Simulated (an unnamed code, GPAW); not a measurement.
## Accuracy in the optics of InGaSe2 (model structure)

Aim: to see which settings the spectrum of InGaSe2 (model structure) depends on. The cell was made here by substitution or stacking, whether or not such a phase is known. The cell is first relaxed with the unnamed code.

Method: DFT, revPBE, plane-wave PAW (GPAW data sets), scalar-relativistic, RPA, optical limit, in GPAW 26.7.0.

## (1) The structure

The cell holds 4 atoms: 1 In, 2 Se and 1 Ga. Cell: a = 3.915 Å, b = 3.915 Å, c = 33.643 Å, α = 90.0°, β = 90.0°, γ = 60.0°. The Ga of the upper face replaced by In in a single layer of GaSe. Vacuum lies along c. The height across the vacuum is the one that the program set for its solve, not the one typed.

As a file:

```cif
data_structure
_symmetry_space_group_name_H-M 'P 1'
_symmetry_Int_Tables_number 1
_cell_length_a 3.9145
_cell_length_b 3.9145
_cell_length_c 33.6427
_cell_angle_alpha 90.000
_cell_angle_beta 90.000
_cell_angle_gamma 60.000
_cell_volume 446.46
loop_
_atom_site_label
_atom_site_type_symbol
_atom_site_fract_x
_atom_site_fract_y
_atom_site_fract_z
_atom_site_occupancy
In1 In 0.00000 0.00000 0.34584 1
Se2 Se 0.66667 0.66667 0.38145 1
Se3 Se 0.66667 0.66667 0.23517 1
Ga4 Ga 0.00000 0.00000 0.27075 1
```

## (2) Relaxation

Spectra hang on bond lengths, so the cell is first brought to its minimum.

This step: DFT, revPBE, plane-wave PAW, default files, scalar-relativistic, relaxation (unnamed code).

input.yaml reads:

```yaml
crystal:
  lattice:
    - [3.9145426182, 0.0, 0.0]
    - [1.9572713091, 3.3900933516, 0.0]
    - [0.0, 0.0, 20.74487116]
  atoms:
    - { symbol: In, position: [0.0, 0.0, 0.56086534] }
    - { symbol: Se, position: [0.6666666667, 0.6666666667, 0.61861566] }
    - { symbol: Se, position: [0.6666666667, 0.6666666667, 0.38138434] }
    - { symbol: Ga, position: [0.0, 0.0, 0.43908341] }
  periodic: [true, true, false]
kpoints:
  mp_grid: { grid: [7, 7, 1] }
scf:
  occupations: { method: fermi_dirac, width: 0.05 }
hamiltonian:
  xc: revpbe
output:
  forces: true
  stress: true
relax:
  f_tol: 0.02
  max_steps: 50
  cell: {}
```

The run is started by

```console
$ dft run input.yaml --threads 1 --pin off --max-ram 4096MiB --backend cpu --events-out ev --progress --plain --runs-dir out
```

Numbers of over 12 decimals in the logs are rounded to 6 here.

The program printed:

```text
[...]
cell:  # Å, volume = 463.2011 Å³
    - [3.987257, 0, 0]
    - [1.993629, 3.453066, 0]
    - [0, 0, 33.642666]
  atoms:
    - { symbol: In, position: [1.7898959879568024e-17, 0, 0.346432] }
    - { symbol: Se, position: [0.666667, 0.666667, 0.386253] }
    - { symbol: Se, position: [0.666667, 0.666667, 0.233589] }
    - { symbol: Ga, position: [1.0906624836766526e-17, 0, 0.266942] }
[key lines of the parts left out:]
SCF converged after 10 iterations
Free energy (F): -20339.874382 eV
Fermi energy:    -5.098084 eV
P = ½ c Tr σ = 0.0119 N/m
```

Wall time 69 s (1 thread of Arm Neoverse V1, shared host); peak memory 0.58 GiB.

With the open boundary the program solves in a cell lengthened to 33.6 Å along the normal; volumes below are of that cell.

The steps of the relaxation:

```csv
step,energy less that of the first step (eV),largest force component (eV/Å),volume (Å³)
1,0.0000,1.4030,446.46
2,-0.1863,0.5718,453.92
3,-0.2135,0.0749,458.30
4,-0.2152,0.0214,461.34
5,-0.2154,0.0072,463.20
6*,-0.2162,0.0071,463.20
```

Relaxation steps marked * repeat the geometry before them on a plane-wave basis chosen anew for their cell, so energy and pressure can jump there.

Forces are held to the 6 operations that the run works with; a distortion that breaks them can't arise in this run.

```csv
cell as run,before,after,change
a (Å),3.915,3.987,+1.9 %
b (Å),3.915,3.987,+1.9 %
```

The atoms that moved most (Å, along periodic axes as changes of fractional coordinates times the final cell, across vacuum about the mean position):

```
atom     dx     dy      dz  length
 Se2  0.000  0.000   0.161   0.161
 Ga4  0.000  0.000  -0.128   0.128
 Se3  0.000  0.000  -0.053   0.053
 In1  0.000  0.000   0.020   0.020
```

Final coordinates:

```cif
data_structure
_symmetry_space_group_name_H-M 'P 1'
_symmetry_Int_Tables_number 1
_cell_length_a 3.9873
_cell_length_b 3.9873
_cell_length_c 33.6427
_cell_angle_alpha 90.000
_cell_angle_beta 90.000
_cell_angle_gamma 60.000
_cell_volume 463.20
loop_
_atom_site_label
_atom_site_type_symbol
_atom_site_fract_x
_atom_site_fract_y
_atom_site_fract_z
_atom_site_occupancy
In1 In 0.00000 0.00000 0.34643 1
Se2 Se 0.66667 0.66667 0.38625 1
Se3 Se 0.66667 0.66667 0.23359 1
Ga4 Ga 0.00000 0.00000 0.26694 1
```

The relaxation ends with a largest force component of 0.0071 eV/Å.

## (3) Ground state

First the ground state: is it a metal or has it a gap?

This step: DFT, revPBE, plane-wave PAW (GPAW data sets), scalar-relativistic, ground state (GPAW 26.7.0).

The cell differs from the one that the last finished run ended in (c 33.643 → 20.745 Å).

gs.py reads:

```python
from ase import Atoms
from ase.dft.bandgap import bandgap
from gpaw import GPAW, PW, FermiDirac

atoms = Atoms(['In', 'Se', 'Se', 'Ga'],
              cell=[[3.987257418903, -0.000000000029, 0.000000000000],
                    [1.993628709476, 3.453066216183, 0.000000000000],
                    [0.000000000000, 0.000000000000, 20.744871160000]],
              scaled_positions=[[0.000000000000, 0.000000000000, 0.559211514800],
                                [0.666666666667, 0.666666666667, 0.623790443300],
                                [0.666666666667, 0.666666666667, 0.376209556700],
                                [0.000000000000, 0.000000000000, 0.430298862300]],
              pbc=[True, True, False])
atoms.calc = GPAW(mode=PW(500), xc='revPBE', kpts={'size': (7, 7, 1), 'gamma': True},
                  occupations=FermiDirac(0.05), maxiter=150, txt='gs.txt')
print('energy (eV)', atoms.get_potential_energy())
print('Fermi level (eV)', atoms.calc.get_fermi_level())
print('valence electrons', atoms.calc.get_number_of_electrons())
print('gap (eV)', bandgap(atoms.calc, output=None)[0])
print('direct gap (eV)', bandgap(atoms.calc, direct=True, output=None)[0])
atoms.calc.write('gs.gpw')
```

The run is started by

```console
$ OMP_NUM_THREADS=1 python gs.py
```

The program printed:

```text
__  _  _
 | _ |_)|_||  |
 |__||  | ||/\| - 26.7.0

Versions:
  Python: 3.12.14
  ASE:    3.29.0
  Numpy:  2.5.5
  Scipy:  1.18.1
  Libxc:  7.0.0

Input parameters:
  mode=PW(ecut=500.0),
  kpts=MonkhorstPack(size=(7, 7, 1), gamma=True),
  maxiter=150,
  occupations=Occupations(name='fermi-dirac', width=0.05, fixmagmom=False),
  xc=XC(name='revPBE')

Diagonalizing LCAO Hamiltonian
Converting LCAO to pw mode

[...]
|         19 |         3.361 |     0.000 |
|         20 |         4.098 |     0.000 |

Gap: 1.294 eV
Transition (v -> c):
  (s=0, k=1, n=13, [0.14, 0.14, 0.00]) -> (s=0, k=0, n=14, [0.00, 0.00, 0.00])
Direct/indirect transitions are different
Direct gap: 1.378 eV
Transition at: (s=0, k=0, n=13, [0.00, 0.00, 0.00])
vacuum-level: 3.717  # V

--- standard output ---
energy (eV) -13.794367
Fermi level (eV) -1.387462
valence electrons 28.0
gap (eV) 1.293982
direct gap (eV) 1.377866
[key lines of the parts left out:]
Converged in 11 steps
Free energy:     -13.794368
dipole moment: (-32.817426, -18.947149, -0.014735)  # |e|*Ang
```

Read-outs, printed or worked out from the files:

```
energy                 : -13.79 eV
Fermi energy           : -1.387 eV
gap on the k-mesh      : 1.294 eV
direct gap on the mesh : 1.378 eV
electrons              : 28
```

There is a gap, 1.29 eV on this mesh (points off the mesh can give less), so no carriers' term is needed.

## (4) Bands for the response

The response needs many more empty bands than the density does.

This step: DFT, revPBE, plane-wave PAW (GPAW data sets), scalar-relativistic, bands at fixed density (GPAW 26.7.0).

nscf.py reads:

```python
from ase.dft.bandgap import bandgap
from gpaw import GPAW, FermiDirac

calc = GPAW('gs.gpw').fixed_density(kpts={'size': (18, 18, 1), 'gamma': True}, nbands=67, convergence={'bands': 61},
                                    occupations=FermiDirac(0.001), txt='nscf.txt')
print('gap (eV)', bandgap(calc, output=None)[0])
print('direct gap (eV)', bandgap(calc, direct=True, output=None)[0])
print('top band over the Fermi level (eV)', min(calc.get_eigenvalues(kpt=k)[60] for k in range(len(calc.get_ibz_k_points()))) - calc.get_fermi_level())
calc.write('full.gpw', mode='all')
```

The run is started by

```console
$ OMP_NUM_THREADS=1 python nscf.py
```

The program printed:

```text
Diagonalizing LCAO Hamiltonian
Converting LCAO to pw mode
convergence criteria:
- Maximum integral of absolute [eigenst]ate change: 4e-08 eV^2 / valence electron
maximum number of iterations: 150

SCF iterations
|iter     |      energy | eigst |  dens |
|iter:   1||             | +3.61 |       |
|iter:   2||             | +2.19 |       |
|iter:   3||             | +1.20 |       |
[...]
|iter:  14||             | -6.50 |       |
|iter:  15||             | -6.98 |       |
|iter:  16||             | -7.45c|       |
SCF steps: 16
  __  _  _
 | _ |_)|_||  |
 |__||  | ||/\| - 26.7.0

Versions:
  Python: 3.12.14
  ASE:    3.29.0
  Numpy:  2.5.5
  Scipy:  1.18.1
  Libxc:  7.0.0

Input parameters:
  mode=PW(ecut=500.0),
  convergence={'bands': 61},
  gpts=array([ 21,  21, 108]),
  kpts=MonkhorstPack(size=(18, 18, 1), gamma=True),
  maxiter=150,
  nbands=67,
  occupations=Occupations(name='fermi-dirac', width=0.001, fixmagmom=False),
  parallel={},
  xc=XC(name='revPBE')

--- standard output ---
gap (eV) 1.291812
direct gap (eV) 1.377866
top band over the Fermi level (eV) 17.707360
```

Read-outs, printed or worked out from the files:

* gap on the k-mesh: 1.292 eV

## (5) Dielectric function, RPA

Local fields let the induced charge screen the field inside the cell, which as a rule lowers ε, most along directions where the density is uneven.

This step: DFT, revPBE, plane-wave PAW (GPAW data sets), scalar-relativistic, RPA, optical limit (GPAW 26.7.0).

df.py reads:

```python
from gpaw.response.df import DielectricFunction

df = DielectricFunction('full.gpw', frequencies={'type': 'nonlinear', 'domega0': 0.03, 'omega2': 8},
                        ecut=80,
                        eta=0.05,
                        nbands=61,
                        truncation='2D',
                        txt='df.txt')
for direction in ['x', 'z']:
    df.get_polarizability(xc='RPA', direction=direction, filename=f'df_{direction}.csv')
```

The run is started by

```console
$ OMP_NUM_THREADS=1 python df.py
```

The program printed:

```text
Using integrator: PointIntegrator
NonLinearFrequencyDescriptor(from 0.000 to 33.644 eV, 410 points)
Nonperiodic BCs:  [False False  True]
Using integrator: PointIntegrator
NonLinearFrequencyDescriptor(from 0.000 to 33.644 eV, 410 points)
Nonperiodic BCs:  [False False  True]

Calculating chi0 body with:
    Ground state adapter containing:
    Number of spins: 1
    Number of kpoints: 324
    Number of irreducible kpoints: 37
    Number of completely occupied states: 14
    Number of partially occupied states: 14

    Linear response parametrization:
    q_c: [0.0, 0.0, 0.0]
[...]
Calculating chi0 optical extensions with:
    Ground state adapter containing:
    Number of spins: 1
    Number of kpoints: 324
    Number of irreducible kpoints: 37
    Number of completely occupied states: 14
    Number of partially occupied states: 14

    Linear response parametrization:
    Number of frequency points: 410
    Planewave cutoff: 80.0
    Number of bands: 61
    Number of planewaves: 433
    Broadening (eta): 0.05
Integrating chi0 head and wings.

Symmetries of q_c:
    Direct symmetries (Uq -> q): 6
    Indirect symmetries (TUq -> q): 6
In total 12 allowed symmetries.

37 groups of equivalent kpoints. 88.580247% reduction.

Integral kind: spectral function wings
```

This step gave:

| Quantity | Value |
| --- | --- |
| static polarisability along x | 4.081 Å |

The absorbance of the free sheet, E ∥ x has structure finer than the step of the table below, so its rows give means over 0.5 eV, whole bins alone (the curve runs from 0 to 17.6 eV). Peaks (eV: height): 4.16: 26.2, 4.61: 19.0, 6.23: 17.3.

Sum at mesh points, not converged in k; values under the direct gap are tails of Lorentzian lines. The absorbance of the free sheet, E ∥ x by photon energy; means over each step:

```csv
photon energy (eV),"absorbance of the free sheet, E ∥ x (%)"
0.5,0.00477
1.0,0.0231
1.5,0.223
2.0,0.984
2.5,2.60
3.0,4.04
3.5,8.66
4.0,21.3
4.5,16.8
5.0,13.0
5.5,12.0
6.0,14.5
6.5,14.3
7.0,13.0
7.5,10.2
8.0,8.64
8.5,6.51
9.0,7.02
9.5,6.62
10.0,6.14
10.5,5.47
11.0,4.94
11.5,4.79
12.0,3.79
12.5,3.26
13.0,2.56
13.5,2.77
14.0,2.40
14.5,2.60
15.0,2.66
15.5,3.01
16.0,3.01
16.5,2.97
17.0,2.70
```

## (6) Tetrahedron sum

Tetrahedron integration interpolates energies linearly between mesh points.

Edit df.py of step 5 so:

```diff
@@ -7,4 +7,5 @@
                         truncation='2D',
+                        integrationmode='tetrahedron integration',
                         txt='df.txt')
-for direction in ['x', 'z']:
+for direction in ['x']:
     df.get_polarizability(xc='RPA', direction=direction, filename=f'df_{direction}.csv')
```

The run is started by

```console
$ OMP_NUM_THREADS=1 python df.py
```

The program printed:

```text
Using integrator: TetrahedronIntegrator
NonLinearFrequencyDescriptor(from 0.000 to 33.644 eV, 410 points)
Nonperiodic BCs:  [False False  True]
Using integrator: TetrahedronIntegrator
NonLinearFrequencyDescriptor(from 0.000 to 33.644 eV, 410 points)
Nonperiodic BCs:  [False False  True]

Calculating chi0 body with:
    Ground state adapter containing:
    Number of spins: 1
    Number of kpoints: 324
    Number of irreducible kpoints: 37
    Number of completely occupied states: 14
    Number of partially occupied states: 14

    Linear response parametrization:
[...]
37 groups of equivalent kpoints. 88.580247% reduction.

Calculating chi0 optical extensions with:
    Ground state adapter containing:
    Number of spins: 1
    Number of kpoints: 324
    Number of irreducible kpoints: 37
    Number of completely occupied states: 14
    Number of partially occupied states: 14

    Linear response parametrization:
    Number of frequency points: 410
    Planewave cutoff: 80.0
    Number of bands: 61
    Number of planewaves: 433
    Broadening (eta): 0.05
Integrating chi0 head and wings.

Symmetries of q_c:
    Direct symmetries (Uq -> q): 6
    Indirect symmetries (TUq -> q): 6
In total 12 allowed symmetries.

37 groups of equivalent kpoints. 88.580247% reduction.
```

Numbers from this step:

```
static polarisability along x : 4.058 Å
```

The tetrahedron sum gives smoother curves; where it departs from the point sum, at least one of the two isn't converged on this mesh.

The absorbance of the free sheet has structure finer than the step of the table below, so its rows give means over 0.5 eV, whole bins alone (the curve runs from 0 to 17.6 eV). Peaks (eV: height): base run 4.16: 26.2, 4.61: 19.0, 6.23: 17.3; tetrahedron sum 4.02: 24.3, 6.18: 17.7.

The runs together. Table of absorbance of the free sheet by photon energy; means over each step:

| photon energy (eV) | base run (%) | tetrahedron sum (%) |
| --- | --- | --- |
| 0.5 | 0.00477 | 0.00453 |
| 1.0 | 0.0231 | 0.0211 |
| 1.5 | 0.223 | 0.145 |
| 2.0 | 0.984 | 0.856 |
| 2.5 | 2.60 | 2.71 |
| 3.0 | 4.04 | 4.10 |
| 3.5 | 8.66 | 8.70 |
| 4.0 | 21.3 | 20.4 |
| 4.5 | 16.8 | 17.5 |
| 5.0 | 13.0 | 13.6 |
| 5.5 | 12.0 | 11.9 |
| 6.0 | 14.5 | 14.5 |
| 6.5 | 14.3 | 14.2 |
| 7.0 | 13.0 | 13.2 |
| 7.5 | 10.2 | 9.94 |
| 8.0 | 8.64 | 8.85 |
| 8.5 | 6.51 | 6.73 |
| 9.0 | 7.02 | 6.96 |
| 9.5 | 6.62 | 6.53 |
| 10.0 | 6.14 | 6.10 |
| 10.5 | 5.47 | 5.54 |
| 11.0 | 4.94 | 5.01 |
| 11.5 | 4.79 | 4.76 |
| 12.0 | 3.79 | 3.75 |
| 12.5 | 3.26 | 3.32 |
| 13.0 | 2.56 | 2.57 |
| 13.5 | 2.77 | 2.80 |
| 14.0 | 2.40 | 2.36 |
| 14.5 | 2.60 | 2.66 |
| 15.0 | 2.66 | 2.71 |
| 15.5 | 3.01 | 3.06 |
| 16.0 | 3.01 | 3.02 |
| 16.5 | 2.97 | 2.97 |
| 17.0 | 2.70 | 2.73 |

The static polarisability goes from 4.08 to 4.06 Å.

## (7) One more variant

In this try the input is made faulty on purpose, to show what that does.

Edit df.py of step 6 so:

```diff
@@ -5,5 +5,4 @@
                         eta=0.05,
-                        nbands=61,
+                        nbands=121,
                         truncation='2D',
-                        integrationmode='tetrahedron integration',
                         txt='df.txt')
```

The run is started by

```console
$ OMP_NUM_THREADS=1 python df.py
```

The program printed:

```text

--- standard output ---
[traceback left out]
AssertionError: (121, 67)
```

The run ended with an error.

The fault put into the input: more bands than the ground-state file holds.

The base run's input doesn't have this fault.

## (8) Local-field cutoff, 100 eV

The size of the dielectric matrix is changed.

df.py reads:

```python
from gpaw.response.df import DielectricFunction

df = DielectricFunction('full.gpw', frequencies={'type': 'nonlinear', 'domega0': 0.03, 'omega2': 8},
                        ecut=100,
                        eta=0.05,
                        nbands=61,
                        truncation='2D',
                        txt='df.txt')
for direction in ['z']:
    df.get_polarizability(xc='RPA', direction=direction, filename=f'df_{direction}.csv')
```

The run is started by

```console
$ OMP_NUM_THREADS=1 python df.py
```

The program printed:

```text
Using integrator: PointIntegrator
NonLinearFrequencyDescriptor(from 0.000 to 33.644 eV, 410 points)
Nonperiodic BCs:  [False False  True]
Using integrator: PointIntegrator
NonLinearFrequencyDescriptor(from 0.000 to 33.644 eV, 410 points)
Nonperiodic BCs:  [False False  True]

Calculating chi0 body with:
    Ground state adapter containing:
    Number of spins: 1
    Number of kpoints: 324
    Number of irreducible kpoints: 37
    Number of completely occupied states: 14
    Number of partially occupied states: 14

    Linear response parametrization:
    q_c: [0.0, 0.0, 0.0]
[...]
Calculating chi0 optical extensions with:
    Ground state adapter containing:
    Number of spins: 1
    Number of kpoints: 324
    Number of irreducible kpoints: 37
    Number of completely occupied states: 14
    Number of partially occupied states: 14

    Linear response parametrization:
    Number of frequency points: 410
    Planewave cutoff: 100.0
    Number of bands: 61
    Number of planewaves: 651
    Broadening (eta): 0.05
Integrating chi0 head and wings.

Symmetries of q_c:
    Direct symmetries (Uq -> q): 6
    Indirect symmetries (TUq -> q): 6
In total 12 allowed symmetries.

37 groups of equivalent kpoints. 88.580247% reduction.

Integral kind: spectral function wings
```

(Continued in part 2 of 2.)

[Machine, clock and banner lines and Python warnings are left out of the logs.]

[Logs are printed without paths, hosts, clocks, repeated set-up lines and the standing remarks that a program may print on its own settings, such as how far it seeks lower states.]

[Hosts, paths, dates, database ids (printed as entryN), source tags and the programs' standing remarks are cut or masked in the printed files.]
